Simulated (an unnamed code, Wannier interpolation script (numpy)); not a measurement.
# HfTc: Hall response at cheaper and tighter settings, part 2 of 2

Aim: repeat the whole chain for HfTc with tighter settings, and see what each step buys.

unnamed code; PBE, plane waves, spinors with spin–orbit coupling; Wannier interpolation.

So far. Step 7 (Interpolation on dense meshes): The model follows the run's bands within 1.5 eV of the Fermi energy to 33 meV r.m.s. and 166 meV at worst, inside the 50 and 400 meV that were set as limits. Step 7 (Interpolation on dense meshes): On the meshes from coarse to fine the spin Hall component z:xy at 300 K reads -76, -78 and -77 (hbar/e) S/cm. The last step changes it by under 1 %, so at the Fermi energy the sum has settled for this model.

### 8. The state with spin–orbit coupling, the unnamed code

Level of this step: PBE plane-wave DFT on spinors with spin-orbit coupling, PAW potentials (unnamed code).

The chain is run anew with the self-consistent mesh, the Wannier mesh and the top of the frozen window raised together, so their effects aren't told apart.

Contents of input.yaml:

```yaml
crystal:
  lattice:
    - [3.27, 0.0, 0.0]
    - [0.0, 3.27, 0.0]
    - [0.0, 0.0, 3.27]
  atoms:
    - { symbol: Hf, position: [0.0, 0.0, 0.0] }
    - { symbol: Tc, position: [0.5, 0.5, 0.5] }
kpoints:
  mp_grid: { grid: [8, 8, 8] }
  band_path:
    path:
      - [0.0, 0.0, 0.0]
      - [0.0, 0.5, 0.0]
      - [0.5, 0.5, 0.0]
      - [0.0, 0.0, 0.0]
      - [0.5, 0.5, 0.5]
      - [0.0, 0.5, 0.0]
    npoints: 15
scf:
  occupations: { method: fermi_dirac, width: 0.05 }
  n_extra_bands: 27
  max_iter: 120
hamiltonian:
  xc: pbe
magnetization:
  noncollinear: true
  spin_orbit: true
output:
  write_bands: true
  eigenvalues: true
checkpoint:
  write: ck
```

The run is started by

```bash
dft run input.yaml --threads 4 --pin off --max-ram 9216MiB --backend cpu --events-out ev --progress --plain --runs-dir out
```

Numbers of over 12 decimals in the logs are rounded to 6 here.

The log of the run:

```text
[...]
Crystal: 2 atoms, lattice volume = 34.966 Å³
Basis set: ecut = 500 eV, 895 PW (Γ)
Bands: 68, of which v1, the nominal top of the filled ones, is band 41 counted from 1 (40 counted from 0)
Symmetry: 48 space group operations + 48 with time reversal
[...]
k-points: 35 of 512
Projection manifold: j_resolved (fully-relativistic pseudo-atomic orbitals)
[...]
k-point 0: bands = [... 37 lower, 21.0610, 21.0610, 21.0610, 21.2615, 21.2615, 24.7037, 24.7037, 24.7037, ... 23 higher]
  k-point 1: bands = [... 37 lower, 21.0136, 21.0953, 21.0953, 21.2963, 21.2963, 24.2775, 24.2775, 24.8327, ... 23 higher]
  k-point 2: bands = [... 37 lower, 20.9244, 21.0803, 21.0803, 21.5353, 21.5353, 23.2311, 23.2311, 24.9656, ... 23 higher]
  k-point 34: bands = [... 37 lower, 20.4817, 20.5781, 20.5781, 20.5781, 20.5781, 23.1751, 23.1751, 23.1751, ... 23 higher]
[key lines of the parts left out:]
SCF converged after 9 iterations
Magnetization: |M| = 0.0000 μB,  M = (+0.0000, +0.0000, +0.0000) μB
Free energy (F): -21139.379665 eV
Fermi energy:    21.343066 eV
```

Elapsed: 6.9 s, on 4 threads of Intel Xeon Gold 6455B (Sapphire Rapids), shared host; peak memory 0.68 GiB.

Numbers from this step:

- Fermi energy: 21.34 eV

The run, held to time reversal, converged; its Fermi energy lies at 21.34 eV on this program's zero.

Against the run before, the free energy moves by 2.0 meV an atom.

### 9. The Wannier set

The Wannier step is made anew for this run.

Trial orbitals: Hf 6s, Hf 6p, Hf 5d, Tc 5s, Tc 5p and Tc 4d (36 spinor functions). The windows are counted from the Fermi energy of the run before: outer to 36.9 eV above it, frozen to 4.0 eV.

input.yaml, the sections that differ from step 8:

```yaml
kpoints:
  mp_grid: { grid: [8, 8, 8] }
checkpoint:
  read: ck
output:
  wannier:
    kmesh: [5, 5, 5]
    projections:
      - { species: Hf, l: s, shell: 6 }
      - { species: Hf, l: p, shell: 6 }
      - { species: Hf, l: d, shell: 5 }
      - { species: Tc, l: s, shell: 5 }
      - { species: Tc, l: p, shell: 5 }
      - { species: Tc, l: d, shell: 4 }
    seedname: w
    disentanglement: { window: [14.31, 58.28], frozen_window: [14.31, 25.34] }
# crystal, scf, hamiltonian, magnetization: as in step 8
```

The log of the run:

```text
[...]
Crystal: 2 atoms, lattice volume = 34.966 Å³
Basis set: ecut = 500 eV, 895 PW (Γ)
Bands: 68, of which v1, the nominal top of the filled ones, is band 41 counted from 1 (40 counted from 0)
Symmetry: 48 space group operations + 48 with time reversal
[...]
k-points: 35 of 512
Projection manifold: j_resolved (fully-relativistic pseudo-atomic orbitals)
[...]
k-point 0: bands = [... 37 lower, 21.0610, 21.0610, 21.0610, 21.2615, 21.2615, 24.7037, 24.7037, 24.7037, ... 23 higher]
  k-point 1: bands = [... 37 lower, 21.0136, 21.0953, 21.0953, 21.2963, 21.2963, 24.2775, 24.2775, 24.8327, ... 23 higher]
  k-point 2: bands = [... 37 lower, 20.9244, 21.0803, 21.0803, 21.5353, 21.5353, 23.2311, 23.2311, 24.9656, ... 23 higher]
  k-point 34: bands = [... 37 lower, 20.4818, 20.5781, 20.5781, 20.5781, 20.5781, 23.1751, 23.1751, 23.1751, ... 23 higher]
[key lines of the parts left out:]
SCF converged after 2 iterations
Magnetization: |M| = 0.0000 μB,  M = (+0.0000, +0.0000, +0.0000) μB
Free energy (F): -21139.379665 eV
Fermi energy:    21.343093 eV
```

The job ended after 16 s (4 threads; peak memory 1.3 GiB).

The run wrote the overlaps, projections and energies for the next step.

### 10. Berry-phase sums

The script again builds its own model from the overlaps and sums it.

Contents of berry.in:

```
seed = w
model = projections
fermi_energy = 21.34307
temperature = 300
threads = 4
electrons = 11
meshes = 25 25 25  50 50 50  75 75 75
reduce_mesh = true
outer_window = 14.31 58.17
frozen_window = 14.31 25.34
subspace_iterations = 15
spread_steps = 150
start = atomic
l_leaves_out = 2 5  # p shells of the metals
broadening = 0.1
bands_file = bands.tsv
path = 0 0 0  0 0.5 0  0.5 0.5 0  0 0 0  0.5 0.5 0.5  0 0.5 0
check_window = 1.5
```

The run is started by

```bash
python berry.py berry.in
```

The log of the run:

```text
Wannier interpolation of Berry-phase quantities

 bands 100, functions 36, k-points 125 (5 5 5), neighbours 6
 states in the outer window: 62 to 68; frozen: 16 to 20
 subspace: Omega_I = 36.5849 A^2 after 15 iterations; least singular value of the projections 4.13e-02; spread descent 150 steps; share on the trial orbitals 0.9881
 total spread 44.1197 A^2
   n      centre (A)                     spread (A^2)
   1    0.0015   -0.9100   -0.0001     1.4136
   2    0.0002    0.9091    0.0002     1.4126
   3    0.0001    0.0002    0.9110     1.4115
   4   -0.0001    0.0000   -0.9097     1.4119
   5   -0.9106    0.0020    0.0000     1.4130
   6   -0.9104   -0.0006    0.0001     1.4118
[...]
sums are averaged over 96 operations of the point group (48 with time reversal)
 Fermi level of the model for 11 electrons at 300 K: 21.3404 eV (-3 meV from the typed one)

 bands on the path within 1.5 eV of the Fermi level: miss against the run's own, r.m.s. 8.7 meV, largest 49 meV (908 levels)
 model ready after 28 s

 anomalous Hall conductivity at the Fermi level (S/cm)
   mesh            T = 0: yz          zx          xy    |  T: yz          zx          xy       seconds   points summed
   25   25   25          0.0         0.0         0.0  |         0.0         0.0         0.0      11.0     15625
   50   50   50          0.0         0.0         0.0  |         0.0         0.0         0.0       5.3      7000
   75   75   75          0.0         0.0         0.0  |         0.0         0.0         0.0      10.8     15000
 mesh 25 25 25: spin Hall z:xy x:yz y:zx     -38.2     -38.2     -38.2; orbital    2671.9    2671.9    2671.9; Nernst   0.000   0.000   0.000
 mesh 50 50 50: spin Hall z:xy x:yz y:zx     -46.4     -46.4     -46.4; orbital    2671.2    2671.2    2671.2; Nernst   0.000   0.000   0.000
 mesh 75 75 75: spin Hall z:xy x:yz y:zx     -43.3     -43.3     -43.3; orbital    2668.0    2668.0    2668.0; Nernst   0.000   0.000   0.000
 largest part removed by the averaging on the shifted mesh 25 25 25 (noise of model and mesh): ahc 7, shc 12, ohc 10

 at the Fermi level, T = 300 K: states below 11.000, density of states 1.605 /eV a cell
[...]
plasma energies xx yy zz (eV):    7.207    7.207    7.207
[...]
spin Hall conductivity ((hbar/e) S/cm); rows current, columns field
   x         0.0        0.0        0.0
             0.0        0.0      -43.3
             0.0       43.3        0.0
   y         0.0        0.0       43.3
             0.0        0.0        0.0
           -43.3        0.0        0.0
   z         0.0      -43.3        0.0
            43.3        0.0        0.0
             0.0        0.0        0.0
 orbital (atom-centred) Hall conductivity ((hbar/e) S/cm); rows current, columns field
   x         0.0        0.0        0.0
             0.0        0.0     2668.0
             0.0    -2668.0        0.0
   y         0.0        0.0    -2668.0
             0.0        0.0        0.0
          2668.0        0.0        0.0
   z         0.0     2668.0        0.0
         -2668.0        0.0        0.0
             0.0        0.0        0.0
[...]
done after 55 s
```

It took 56 s on 4 threads; peak memory 0.62 GiB; 2.4 min of CPU time.

The model follows the run's bands within 1.5 eV of the Fermi energy to 8.7 meV r.m.s. and 49 meV at worst, inside the 50 and 400 meV that were set as limits.

On the meshes from coarse to fine the spin Hall component z:xy at 300 K reads -38, -46 and -43 (hbar/e) S/cm. The last step changes it by about 7 %.

### 11. The runs together

| run | spin Hall conductivity ((hbar/e) S/cm) | miss along the path near the Fermi energy, r.m.s. (eV) | core-minutes |
| --- | --- | --- | --- |
| 500 eV, SCF 5×5×5, Wannier 4×4×4 | -71 | 0.0361 | 3.0 |
| 500 eV, SCF 7×7×7, Wannier 4×4×4 | -77 | 0.0334 | 3.0 |
| 500 eV, SCF 8×8×8, Wannier 5×5×5 | -43 | 0.00871 | 5.2 |

The runs together, line z:xy. Table of spin Hall conductivity, z:xy by shift of the Fermi energy, zero at the neutral filling; values in (hbar/e) S/cm:

| shift of the Fermi energy (eV) | 500 eV, SCF 5×5×5, Wannier 4×4×4 | 500 eV, SCF 7×7×7, Wannier 4×4×4 | 500 eV, SCF 8×8×8, Wannier 5×5×5 |
| --- | --- | --- | --- |
| -1.50 | -181 | -151 | -106 |
| -1.40 | -267 | -248 | -193 |
| -1.35 | -294 | -274 | -249 |
| -1.25 | -419 | -393 | -373 |
| -1.20 | -451 | -428 | -404 |
| -1.10 | -533 | -493 | -525 |
| -1.00 | -630 | -614 | -607 |
| -0.95 | -525 | -544 | -484 |
| -0.85 | -54.9 | -117 | -12.1 |
| -0.75 | 420 | 375 | 440 |
| -0.70 | 566 | 528 | 582 |
| -0.60 | 638 | 626 | 693 |
| -0.55 | 628 | 632 | 690 |
| -0.45 | 396 | 401 | 434 |
| -0.35 | 78.7 | 50.8 | 133 |
| -0.30 | -10.7 | -37.2 | 44.2 |
| -0.20 | -81.6 | -92.1 | -52.6 |
| -0.10 | -99.9 | -105 | -75.8 |
| -0.05 | -91.7 | -98.2 | -64.1 |
| 0.00 | -70.6 | -77.2 | -43.3 |
| 0.05 | -51.3 | -55.9 | -25.6 |
| 0.10 | -37 | -39.7 | -8.8 |
| 0.20 | -14.3 | -14.3 | 18.8 |
| 0.30 | 10.8 | 13.6 | 53.8 |
| 0.35 | 24.3 | 28.5 | 70.4 |
| 0.45 | 56.3 | 62.8 | 108 |
| 0.55 | 83.1 | 85.7 | 115 |
| 0.60 | 76.7 | 79.4 | 104 |
| 0.70 | 64 | 66.9 | 91 |
| 0.75 | 63.7 | 66.3 | 89.4 |
| 0.85 | 68 | 69.6 | 93.6 |
| 0.95 | 74.5 | 74.9 | 99.6 |
| 1.00 | 78.2 | 78 | 100 |
| 1.10 | 86.5 | 84.8 | 106 |
| 1.20 | 96.2 | 92.6 | 112 |
| 1.25 | 102 | 97 | 117 |
| 1.35 | 114 | 108 | 127 |
| 1.40 | 122 | 114 | 133 |
| 1.50 | 142 | 131 | 150 |

### 12. Outcome

* spin Hall conductivity z:xy, 500 eV, SCF 5×5×5, Wannier 4×4×4: -71 (hbar/e) S/cm
* spin Hall conductivity z:xy, 500 eV, SCF 7×7×7, Wannier 4×4×4: -77 (hbar/e) S/cm
* spin Hall conductivity z:xy, 500 eV, SCF 8×8×8, Wannier 5×5×5: -43 (hbar/e) S/cm

In words: From the first to the last of the runs compared the spin Hall conductivity goes from -71 to -43 (hbar/e) S/cm, at 1.8 times the cost; the last two still differ by 34, so even the tightest is not shown to be converged. The key l_leaves_out is set in some of the runs alone, so the orbital Hall values in their logs rest on different operators. Only the intrinsic part is computed; wherever there are carriers, scattering adds side-jump and skew parts of either sign.

[Logs and program files are shortened in this print: banners, set-up blocks, solver, clock and traceback lines can be left out without a mark of their own.]

[Logs are printed without paths, hosts, clocks, repeated set-up lines and the standing remarks that a program may print on its own settings, such as how far it seeks lower states.]

[Hosts, paths, dates, database ids (printed as entryN), source tags and the programs' standing remarks are cut or masked in the printed files.]

[Where a cell is said to come from a database of computed structures, the database is the Materials Project.]

[Lattice constants of own cells that a recipe calls measured were typed without a cited source.]
